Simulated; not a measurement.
## Cu_Al in AlN (F-43m), charge +1

Aim: the structure, spin and electronic states of Cu_Al in AlN (F-43m) with charge +1. The model is a cell of 54 host atoms with 1 Al taken out and 1 Cu put in.

Method: plane-wave PAW DFT, r2SCAN; relaxation and single points of a defect supercell at fixed charge in a uniform background.

**1. The starting structure**

The cell holds 54 atoms: 26 Al, 27 N and 1 Cu. Cell: a = 9.269 Å, b = 9.269 Å, c = 9.269 Å, α = 60.0°, β = 60.0°, γ = 60.0°. It derives from AlN (space group F-43m). Nearest the centre at fractional (0.333, 0.667, 0.667): Cu35 at 0.00 Å, N34 at 1.89 Å, N30 at 1.89 Å, N18 at 1.89 Å, N36 at 1.89 Å, Al23 at 3.09 Å, Al31 at 3.09 Å, Al5 at 3.09 Å. The cell carries charge +1.

Coordinates:

```xyz
54
Lattice="0.0000 6.5542 6.5542 6.5542 0.0000 6.5542 6.5542 6.5542 0.0000" Properties=species:S:1:pos:R:3 pbc="T T T"
Al    0.0000    0.0000    0.0000
N     1.0924    1.0924    1.0924
Al    2.1847    2.1847    0.0000
N     3.2771    3.2771    1.0924
Al    4.3695    4.3695    0.0000
N     5.4618    5.4618    1.0924
Al    2.1847    0.0000    2.1847
N     3.2771    1.0924    3.2771
Al    4.3695    2.1847    2.1847
N     5.4618    3.2771    3.2771
Al    6.5542    4.3695    2.1847
N     7.6466    5.4618    3.2771
Al    4.3695    0.0000    4.3695
N     5.4618    1.0924    5.4618
Al    6.5542    2.1847    4.3695
N     7.6466    3.2771    5.4618
Al    8.7389    4.3695    4.3695
N     9.8313    5.4618    5.4618
Al    0.0000    2.1847    2.1847
N     1.0924    3.2771    3.2771
Al    2.1847    4.3695    2.1847
N     3.2771    5.4618    3.2771
Al    4.3695    6.5542    2.1847
N     5.4618    7.6466    3.2771
Al    2.1847    2.1847    4.3695
N     3.2771    3.2771    5.4618
Al    4.3695    4.3695    4.3695
N     5.4618    5.4618    5.4618
Al    6.5542    6.5542    4.3695
N     7.6466    7.6466    5.4618
Al    4.3695    2.1847    6.5542
N     5.4618    3.2771    7.6466
Al    6.5542    4.3695    6.5542
N     7.6466    5.4618    7.6466
Cu    8.7389    6.5542    6.5542
N     9.8313    7.6466    7.6466
Al    0.0000    4.3695    4.3695
N     1.0924    5.4618    5.4618
Al    2.1847    6.5542    4.3695
N     3.2771    7.6466    5.4618
Al    4.3695    8.7389    4.3695
N     5.4618    9.8313    5.4618
Al    2.1847    4.3695    6.5542
N     3.2771    5.4618    7.6466
Al    4.3695    6.5542    6.5542
N     5.4618    7.6466    7.6466
Al    6.5542    8.7389    6.5542
N     7.6466    9.8313    7.6466
Al    4.3695    4.3695    8.7389
N     5.4618    5.4618    9.8313
Al    6.5542    6.5542    8.7389
N     7.6466    7.6466    9.8313
Al    8.7389    8.7389    8.7389
N     9.8313    9.8313    9.8313
```

Screening for the image-charge correction: ε∞ = 4.64, ε0 = 8.51, computed on the host (DFPT, PBEsol, on the r2SCAN cell), and a cell off the functional's own equilibrium shifts the ionic part.

The cell's shortest repeat is 9.3 Å.

The run is spin-polarised, with the moment locked to 3 μB.

**2. Geometry, r2SCAN**

Each atom starts 0.05 Å or so off its site in a random direction: a symmetric start keeps its symmetry, and would miss off-centre moves and Jahn–Teller distortions. Forces are taken at one point at (¼, ¼, ¼). The cell holds 1 electron fewer than the neutral one, with a uniform background that keeps it neutral on the whole. The moment is locked at 3 μB to get this spin state; other moments, where tried, are runs of their own.

Input file qp1_M3.relax/input.yaml:

```yaml
crystal:
  lattice:
    - [0.0, 6.55418986, 6.55418986]
    - [6.55418986, 0.0, 6.55418986]
    - [6.55418986, 6.55418986, 0.0]
  atoms:
    - { symbol: Al, position: [0.0, 0.0, 0.0] }
    - { symbol: "N", position: [0.08333333, 0.08333333, 0.08333333] }
    - { symbol: Al, position: [0.0, 0.0, 0.33333333] }
    - { symbol: "N", position: [0.08333333, 0.08333333, 0.41666667] }
    - { symbol: Al, position: [0.0, 0.0, 0.66666667] }
    - { symbol: "N", position: [0.08333333, 0.08333333, 0.75] }
    - { symbol: Al, position: [0.0, 0.33333333, 0.0] }
    - { symbol: "N", position: [0.08333333, 0.41666667, 0.08333333] }
    - { symbol: Al, position: [0.0, 0.33333333, 0.33333333] }
    - { symbol: "N", position: [0.08333333, 0.41666667, 0.41666667] }
    - { symbol: Al, position: [0.0, 0.33333333, 0.66666667] }
    - { symbol: "N", position: [0.08333333, 0.41666667, 0.75] }
    - { symbol: Al, position: [0.0, 0.66666667, 0.0] }
    - { symbol: "N", position: [0.08333333, 0.75, 0.08333333] }
    - { symbol: Al, position: [0.0, 0.66666667, 0.33333333] }
    - { symbol: "N", position: [0.08333333, 0.75, 0.41666667] }
    - { symbol: Al, position: [0.0, 0.66666667, 0.66666667] }
    - { symbol: "N", position: [0.08333333, 0.75, 0.75] }
    - { symbol: Al, position: [0.33333333, 0.0, 0.0] }
    - { symbol: "N", position: [0.41666667, 0.08333333, 0.08333333] }
    - { symbol: Al, position: [0.33333333, 0.0, 0.33333333] }
    - { symbol: "N", position: [0.41666667, 0.08333333, 0.41666667] }
    - { symbol: Al, position: [0.33333333, 0.0, 0.66666667] }
    - { symbol: "N", position: [0.41666667, 0.08333333, 0.75] }
    - { symbol: Al, position: [0.33333333, 0.33333333, 0.0] }
    - { symbol: "N", position: [0.41666667, 0.41666667, 0.08333333] }
    - { symbol: Al, position: [0.33333333, 0.33333333, 0.33333333] }
    - { symbol: "N", position: [0.41666667, 0.41666667, 0.41666667] }
    - { symbol: Al, position: [0.33333333, 0.33333333, 0.66666667] }
    - { symbol: "N", position: [0.41666667, 0.41666667, 0.75] }
    - { symbol: Al, position: [0.33333333, 0.66666667, 0.0] }
    - { symbol: "N", position: [0.41666667, 0.75, 0.08333333] }
    - { symbol: Al, position: [0.33333333, 0.66666667, 0.33333333] }
    - { symbol: "N", position: [0.41666667, 0.75, 0.41666667] }
    - { symbol: Cu, position: [0.33333333, 0.66666667, 0.66666667], spin: 3.0 }
    - { symbol: "N", position: [0.41666667, 0.75, 0.75] }
    - { symbol: Al, position: [0.66666667, 0.0, 0.0] }
    - { symbol: "N", position: [0.75, 0.08333333, 0.08333333] }
    - { symbol: Al, position: [0.66666667, 0.0, 0.33333333] }
    - { symbol: "N", position: [0.75, 0.08333333, 0.41666667] }
    - { symbol: Al, position: [0.66666667, 0.0, 0.66666667] }
    - { symbol: "N", position: [0.75, 0.08333333, 0.75] }
    - { symbol: Al, position: [0.66666667, 0.33333333, 0.0] }
    - { symbol: "N", position: [0.75, 0.41666667, 0.08333333] }
    - { symbol: Al, position: [0.66666667, 0.33333333, 0.33333333] }
    - { symbol: "N", position: [0.75, 0.41666667, 0.41666667] }
    - { symbol: Al, position: [0.66666667, 0.33333333, 0.66666667] }
    - { symbol: "N", position: [0.75, 0.41666667, 0.75] }
    - { symbol: Al, position: [0.66666667, 0.66666667, 0.0] }
    - { symbol: "N", position: [0.75, 0.75, 0.08333333] }
    - { symbol: Al, position: [0.66666667, 0.66666667, 0.33333333] }
    - { symbol: "N", position: [0.75, 0.75, 0.41666667] }
    - { symbol: Al, position: [0.66666667, 0.66666667, 0.66666667] }
    - { symbol: "N", position: [0.75, 0.75, 0.75] }
  host:
    repeats: [3, 3, 3]
    atoms:
      - { symbol: Al, position: [0.0, 0.0, 0.0] }
      - { symbol: "N", position: [0.25, 0.25, 0.25] }
total_charge: 1
basis:
  ecutwfc: 500
  xc_grid: 2
hamiltonian:
  xc: r2scan
  pseudopotentials: { kind: paw, paw: { folder: soft_1 } }
kpoints:
  mp_grid: { grid: [1, 1, 1], shift: [0.25, 0.25, 0.25] }
magnetization:
  spin_polarized: true
  initial_magnetization: 3
  spin_locking: { lock_magnetization: hard }
scf:
  occupations: { method: fixed }
  max_iter: 60
output:
  forces: true
  charged_corrections:
    epsilon: 4.64
    static_epsilon: 8.51
    defect_position: [0.333333, 0.666667, 0.666667]
relax:
  f_tol: 0.02
  max_steps: 80
  random_displacement: { amplitude: 0.05, seed: 8994 }
checkpoint:
  write: "../qp1_M3.relax.run"
  compress: false
  write_wavefunctions: true
  write_every: 100000
```

Command:

```
$ dft run input.yaml --threads 4 --pin off --max-ram 7536MiB --backend cpu --events-out ev --progress --plain --runs-dir out
```

Numbers of over 12 decimals in the logs are rounded to 6 here.

The log of the run:

```text
[... repeated set-up lines and file paths are left out, and long positions are rounded to six places ...]
Warning: This run holds its total moment fixed (magnetization.spin_locking.lock_magnetization: hard) and mixes its density by anderson or broyden (scf.mixing.algorithm, typed or taken by auto). [...]
Engine: dft, aarch64-unknown-linux-gnu
Pseudopotentials: kind: paw
Pseudopotential: Al, paw, valence charge 3, recommended cutoff 500 eV (meta_gga), soft_1/Al.paw
Pseudopotential: N, paw, valence charge 5, recommended cutoff 500 eV (meta_gga), soft_1/N.paw
Pseudopotential: Cu, paw, valence charge 19, recommended cutoff 500 eV (meta_gga), soft_1/Cu.paw
Functional definition: r2SCAN
  parameter k0 = 0.174
  parameter k1 = 0.065
  parameter a1 = 4.9479
  exchange = r2scan_x(k0 = k0, k1 = k1, a1 = a1)
  correlation = r2scan_c
Crystal: 54 atoms, lattice volume = 563.102 Å³
Basis set: ecut = 500 eV, 14331 PW (Γ), exchange–correlation on 144×144×144 points (8 copies of the dense FFT grid, shifted against one another)
Bands: 171, of which v1, the nominal top of the filled ones, is band 116 counted from 1 (115 counted from 0)
Symmetry: 1 space group operations
k-points: 1
Non-local potential: Al, projectors of the file, l = 0: 2, l = 1: 2, l = 2: 1
Non-local potential: N, projectors of the file, l = 0: 2, l = 1: 2, l = 2: 1
Non-local potential: Cu, projectors of the file, l = 0: 3, l = 1: 2, l = 2: 3, l = 3: 1
PAW form: soft (Blöchl's): semilocal exchange-correlation on the pseudo side does not see the compensation charge
PAW frozen core: Al, regenerated for the run's functional (the file was generated under x = pbe(κ = 0.804, μ = 0.219515), c = pbe(β = 0.066725))
PAW frozen core: N, regenerated for the run's functional (the file was generated under x = pbe(κ = 0.804, μ = 0.219515), c = pbe(β = 0.066725))
PAW frozen core: Cu, regenerated for the run's functional (the file was generated under x = pbe(κ = 0.804, μ = 0.219515), c = pbe(β = 0.066725))
PAW one-centre angular grid: Al, 302 points (default); XC on 160 Gauss nodes
PAW one-centre angular grid: N, 302 points (default); XC on 160 Gauss nodes
PAW one-centre angular grid: Cu, 590 points (default); XC on 160 Gauss nodes
Initial density: superposition of atomic densities (chi_scale 0.1, normalization cell, long waves kept (reshape's long-wave potential 0.24 eV rms))
Starting moments: Σ|m| = 3 μB on 1 of 54 sites
Initial wavefunctions: pseudopotential atomic-orbital guess
Functional: x = r2scan, c = r2scan; τ floored in thin density (d = 2e-4 eV/Å³)
SCF iter   1: F=—  HF=-31182.756257 eV  |F-HF|=—  |Δ(HF+E_count)|=         —  Δρ=7.94e-2 (↑7.82e-2 ↓7.94e-2)  dr2=1.29e2  dr2_τ=3.72e0  dr2_m=7.97e0  M=3.000 μB ∫|m|=3.005 μB  β_m=1.20  ethr=3.10e-3  ⟨swp⟩=5.0  Hψ=1101  notcnv=0  defer=100
preconditioner: auto → Resta (q_TF=auto, 2.352 Å⁻¹)  ε∞=3.5  [insulator: Δε(μ)=0.529 eV  Ē_g=14.920 eV  n_scr=136 (ndim 8)  ℏωp=23.4 eV  f_vac=0.000  ε∞_Penn≈3.5]
spin=Collinear: Resta preconditioning applied to the charge; magnetization (m = ρ↑ − ρ↓) channel mixes plain (no charge-response kernel on spin).
SCF iter   2: F=—  HF=-31153.303367 eV  |F-HF|=—  |Δ(HF+E_count)|=    2.95e1  Δρ=3.68e-2 (↑3.68e-2 ↓3.58e-2)  dr2=3.60e1  dr2_τ=2.94e-1  dr2_m=3.40e-2  M=3.000 μB ∫|m|=3.131 μB  β_m=1.20  ethr=3.10e-3  ⟨swp⟩=3.0  Hψ=603  notcnv=0  defer=104  κ⁻¹=1.0e0(r=1)
SCF iter   3: F=—  HF=-31153.969291 eV  |F-HF|=—  |Δ(HF+E_count)|=   6.66e-1  Δρ=1.96e-2 (↑1.86e-2 ↓1.96e-2)  dr2=5.88e0  dr2_τ=5.47e-2  dr2_m=4.68e-2  M=3.000 μB ∫|m|=3.218 μB  β_m=1.20  ethr=3.10e-3  ⟨swp⟩=3.0  Hψ=485  notcnv=0  defer=105  κ⁻¹=1.2e-1(r=2)
SCF iter   4: F=—  HF=-31155.613312 eV  |F-HF|=—  |Δ(HF+E_count)|=    1.64e0  Δρ=1.53e-2 (↑1.34e-2 ↓1.53e-2)  dr2=2.05e0  dr2_τ=2.85e-2  dr2_m=1.88e-1  M=3.000 μB ∫|m|=3.141 μB  β_m=1.20  ethr=2.54e-3  ⟨swp⟩=2.0  Hψ=523  notcnv=0  defer=105  κ⁻¹=3.4e-2(r=3)
SCF iter   5: F=—  HF=-31155.611118 eV  |F-HF|=—  |Δ(HF+E_count)|=   2.19e-3  Δρ=1.16e-2 (↑8.89e-3 ↓1.16e-2)  dr2=1.05e0  dr2_τ=1.42e-2  dr2_m=8.42e-2  M=3.000 μB ∫|m|=3.160 μB  β_m=1.20  ethr=8.89e-4  ⟨swp⟩=2.0  Hψ=364  notcnv=0  defer=106  κ⁻¹=7.8e-3(r=4)
SCF iter   6: F=—  HF=-31156.069288 eV  |F-HF|=—  |Δ(HF+E_count)|=   4.58e-1  Δρ=2.48e-3 (↑1.60e-3 ↓2.48e-3)  dr2=5.42e-2  dr2_τ=7.36e-4  dr2_m=2.44e-3  M=3.000 μB ∫|m|=3.130 μB  β_m=1.20  ethr=4.56e-4  ⟨swp⟩=2.0  Hψ=527  notcnv=0  defer=105  κ⁻¹=6.4e-4(r=5)
SCF iter   7: F=—  HF=-31156.073537 eV  |F-HF|=—  |Δ(HF+E_count)|=   4.25e-3  Δρ=1.48e-3 (↑8.81e-4 ↓1.48e-3)  dr2=1.62e-2  dr2_τ=1.97e-4  dr2_m=1.08e-3  M=3.000 μB ∫|m|=3.132 μB  β_m=1.20  ethr=2.35e-5  ⟨swp⟩=2.0  Hψ=357  notcnv=0  defer=107  κ⁻¹=9.8e-5(r=6)
SCF iter   8: F=—  HF=-31156.073279 eV  |F-HF|=—  |Δ(HF+E_count)|=   2.58e-4  Δρ=4.74e-4 (↑4.31e-4 ↓4.74e-4)  dr2=2.22e-3  dr2_τ=4.05e-5  dr2_m=5.12e-5  M=3.000 μB ∫|m|=3.133 μB  β_m=1.20  ethr=7.01e-6  ⟨swp⟩=2.0  Hψ=409  notcnv=0  defer=107  κ⁻¹=9.3e-6(r=7)
SCF iter   9: F=—  HF=-31156.074138 eV  |F-HF|=—  |Δ(HF+E_count)|=   8.59e-4  Δρ=4.59e-4 (↑1.98e-4 ↓4.59e-4)  dr2=1.63e-3  dr2_τ=8.32e-6  dr2_m=1.46e-4  M=3.000 μB ∫|m|=3.131 μB  β_m=1.20  ethr=9.61e-7  ⟨swp⟩=2.0  Hψ=445  notcnv=0  defer=107  κ⁻¹=4.0e-6(r=8)
[...]
relax step   6: F+E_penalty+E_count = -31158.06033020 eV  Δ(F+E_penalty+E_count) = -2.708e-8 eV  max|allowed force component| = 1.898e-2 eV/Å  Δτ_max = 0.0000 Å  (2 SCF iters, accepted)
NSCF: frozen V_eff on 1 k-points
the band table was solved once a step of the walk had ended and its energy, with any forces and stress, was formed, with the checks that follow a solve (1969 applications of the Hamiltonian). They found nothing against the state; [...]
iter 1 solved again at ethr=2.78e-11 eV; its pass at ethr=3.10e-3 eV (dr2=6.42e-8 eV) is discarded
SCF iter   1: F=—  HF=-31158.060330 eV  |F-HF|=—  |Δ(HF+E_count)|=         —  Δρ=2.15e-6 (↑2.08e-6 ↓2.15e-6)  dr2=6.41e-8  dr2_τ=6.28e-10  dr2_m=1.09e-9  M=3.000 μB ∫|m|=3.172 μB  β_m=1.20  ethr=2.78e-11  ⟨swp⟩=1.0  Hψ=952  notcnv=0
SCF iter   2: F=-31158.060330 eV  HF=-31158.060330 eV  |F-HF|=2.70e-8  |Δ(HF+E_count)|=   2.14e-8  Δρ=1.57e-6 (↑1.54e-6 ↓1.57e-6)  dr2=3.66e-8  dr2_τ=3.31e-10  dr2_m=2.37e-10  M=3.000 μB ∫|m|=3.172 μB  ethr=2.78e-11  ⟨swp⟩=3.0  Hψ=653  notcnv=0
SCF 7 converged in 2 iterations: F = -31158.060330 eV  dr2 = 3.66e-8
NSCF: frozen V_eff on 1 k-points
the band table was solved once a step of the walk had ended and its energy, with any forces and stress, was formed, with the checks that follow a solve (1325 applications of the Hamiltonian). They found nothing against the state; [...]
SCF converged after 2 iterations
Stability not checked: this state was not tested for a lower state beside it, because the mixer in use, unlike msr1, does not test its closes by its own steps (another_mixer; see scf.mixing.algorithm and scf.lower_state_search)
Magnetization: 3.0000 μB (117.0000 up, 114.0000 down)
Absolute magnetization: 3.1809 μB (∫|ρ↑−ρ↓|, with the PAW one-centre terms)
Spin contamination: 0.0140 ħ² per cell (⟨S²⟩ above its minimum at these occupations)
Per-site moments (μB) at R_I (Å): [(5.169023872097198e-5, 0.778825), (5.6240521726199105e-5, 0.776679), (6.20993516582089e-5, 0.778725), [... 51 left out ...]
Free energy (F): -31158.060330 eV
Harris-Foulkes:  -31158.060330 eV  (|F-HF|=2.70e-8)
Internal energy: -31158.060330 eV  (E = F + TS)
E sigma→0 (E₀):  -31158.060330 eV
Fermi energy:    6.870755 (↑ 6.870755, ↓ 6.780995) eV
--- Per-component energies (eV) ---
  E_band       = -251.459962
  E_kinetic    = 4475.437807
  E_local      = -13114.316328  (includes V_loc(G=0)·N_el)
  E_nonlocal   = 2051.470947
  E_hartree    = 5403.416796
  E_xc         = -2613.291980
  E_vxc        = -3221.993134  (∫ρ·V_xc dr)
  E_paw        = -17677.708422  (= ΣΔE_a)
  E_vpaw       = -1421.896368  (= ΣTr[D̂ρ^β])
  E_aug_tail   = 0.000189  (compensation charges beyond the density's cutoff)
  E_vtau       = 173.006275  (kinetic-family band-sum trace: ∫τ·v_τ [+ j·A + Jᵃ·Aᵃ] dr)
  E_ewald      = -9680.407173
  E_core_change = -2.662167  (= ΣΔE_core)
  E_smearing   = -0.000000  (= −TS)
  E_closure    = -0.000000  (closes the sum)
  E_deformation_potential = 17.222839  (in the stress; not in F)
  Σ components = -31158.060330   (vs F -31158.060330, Δ=0.00e0)
--- Forces (eV/Å), atoms counted from 1 ---
  atom   1  Al     0.00973790     0.00816080    -0.00824554
  atom   2  N      0.00237932     0.00142757     0.00157543
  [... 2 atoms left out ...]
  atom   5  Al     0.00206492    -0.00855142    -0.00906528
  [... 7 atoms left out ...]
  atom  13  Al     0.01187321    -0.00369189    -0.01092615
  [... 4 atoms left out ...]
  atom  18  N     -0.01157269     0.00211883     0.00994729
  [... 4 atoms left out ...]
  atom  23  Al     0.00130274     0.00758806     0.01449739
  [... 6 atoms left out ...]
  atom  30  N     -0.00106094    -0.00436074     0.00459469
  atom  31  Al     0.00640979     0.00744722     0.00037792
  [... 2 atoms left out ...]
  atom  34  N      0.00977922     0.00668855    -0.01417875
  atom  35  Cu     0.01000763     0.00043848     0.01566966
  atom  36  N     -0.01356426    -0.01046680    -0.01255178
  [... 16 atoms left out ...]
  atom  53  Al    -0.00141471     0.00331579     0.01917782
  [... 1 atom left out ...]
  max |Σ_I F_I| component: 2.15e-2 eV/Å
--- Charged-cell corrections in eV (Makov–Payne, q = +1.000 e, ε = 8.510) ---
  F (periodic)     = -31158.060330  (uncorrected; the corrections below are reported, never added to it)
  E_corr1          = +0.295917  (monopole, q²α_M/2εL)
  F Makov-Payne    = -31157.764413  (F + E_corr1; no measured alignment; for a localised charge, not one spread in a band: unchecked)
  no potential alignment in this run, which stands beside a crystal: run the host's input off dft write-host-input, and read the two finished runs by dft place-levels (neither reads a slab, a wire or a sheet, whose cell leaves a vacuum)
--- Band table (eV) ---
  k-point 0 ↑: bands = ["-110.6845", "-66.5028", "-66.4387", "-66.4362", [... 163 left out ...] "18.0271", "18.0682", "18.8201", "19.0284"]
  k-point 0 ↓: bands = ["-109.3053", "-65.1242", "-65.1106", "-65.1101", [... 163 left out ...] "18.1117", "18.1518", "18.8704", "19.0399"]
--- Relaxed structure (6 steps of the walk, 6 accepted, 0 SCFs on fresh bases) ---
  F+E_penalty+E_count = -31158.06033020 eV   max|allowed force component| = 1.898e-2 eV/Å
  atoms:
    - { symbol: Al, position: [-0.001315, 0.001052, 5.4882024848316026e-5] }
    - { symbol: N, position: [0.082575, 0.084226, 0.083270] }
    [... 2 atoms left out ...]
    - { symbol: Al, position: [-0.000864, 0.005449, 0.664108] }
    [... 7 atoms left out ...]
    - { symbol: Al, position: [-0.000835, 0.664990, 0.004473] }
    [... 4 atoms left out ...]
    - { symbol: N, position: [0.073287, 0.754017, 0.753116] }
    [... 4 atoms left out ...]
    - { symbol: Al, position: [0.330255, 0.004718, 0.664385] }
    [... 6 atoms left out ...]
    - { symbol: N, position: [0.418994, 0.408362, 0.753132] }
    - { symbol: Al, position: [0.330297, 0.665238, 0.003798] }
    [... 2 atoms left out ...]
    - { symbol: N, position: [0.419085, 0.754021, 0.407322] }
    - { symbol: Cu, position: [0.332015, 0.666906, 0.666154] }
    - { symbol: N, position: [0.418342, 0.753370, 0.752465] }
    [... 16 atoms left out ...]
    - { symbol: Al, position: [0.669671, 0.665257, 0.664413] }
    [... 1 atom left out ...]
```

Run time: 93 s. Hardware: 4 threads of Arm Neoverse V2, shared host; peak memory 1.9 GiB; 6.1 min of CPU time.

Step by step:

| step | energy less that of the first step (eV) | largest force component (eV/Å) |
| --- | --- | --- |
| 1 | 0.0000 | 2.3508 |
| 2 | -1.4875 | 1.0482 |
| 3 | -1.9827 | 0.0690 |
| 4 | -1.9832 | 0.0819 |
| 5 | -1.9858 | 0.0190 |
| 6 | -1.9858 | 0.0190 |

The atoms that moved most (Å, from the sites as typed, ahead of the random displacement, the mean shift of all atoms taken out):

```
atom      dx      dy      dz  length
 N34  -0.039  -0.039   0.043   0.070
 N18   0.043  -0.039  -0.039   0.069
 N30  -0.038   0.043  -0.038   0.069
 N36   0.034   0.034   0.034   0.059
Al17  -0.027  -0.019  -0.019   0.038
Al25   0.031   0.015  -0.016   0.038
 Al5   0.015  -0.016   0.031   0.038
Al33  -0.019  -0.019  -0.026   0.038
```

The largest force component ends at 0.0190 eV/Å, within the tolerance of 0.02 eV/Å. The energy fell by 1.99 eV, counted from the randomly displaced start.

Neighbours of Cu35 at the end:

| atom | distance (Å) |
| --- | --- |
| N30 | 1.957 |
| N18 | 1.958 |
| N34 | 1.959 |
| N36 | 1.961 |
| Al29 | 3.108 |
| Al17 | 3.109 |
| Al33 | 3.109 |
| Al13 | 3.111 |
| Al47 | 3.111 |
| Al25 | 3.111 |
| Al51 | 3.112 |
| Al5 | 3.112 |
| Al21 | 3.112 |
| Al31 | 3.114 |
| Al53 | 3.114 |
| Al23 | 3.115 |

[end of part 1 of 2]

[Logs are printed without paths, hosts, clocks, repeated set-up lines and the standing remarks that a program may print on its own settings, such as how far it seeks lower states.]

[Hosts, paths, dates, database ids (printed as entryN), source tags and the programs' standing remarks are cut or masked in the printed files.]

[A defect's name tells the site on which it was built; relaxed atoms can leave that site.]

[For some hosts the program warned that the k-mesh of the response run may be too coarse for force constants and the static dielectric constant; such warnings are not shown here.]
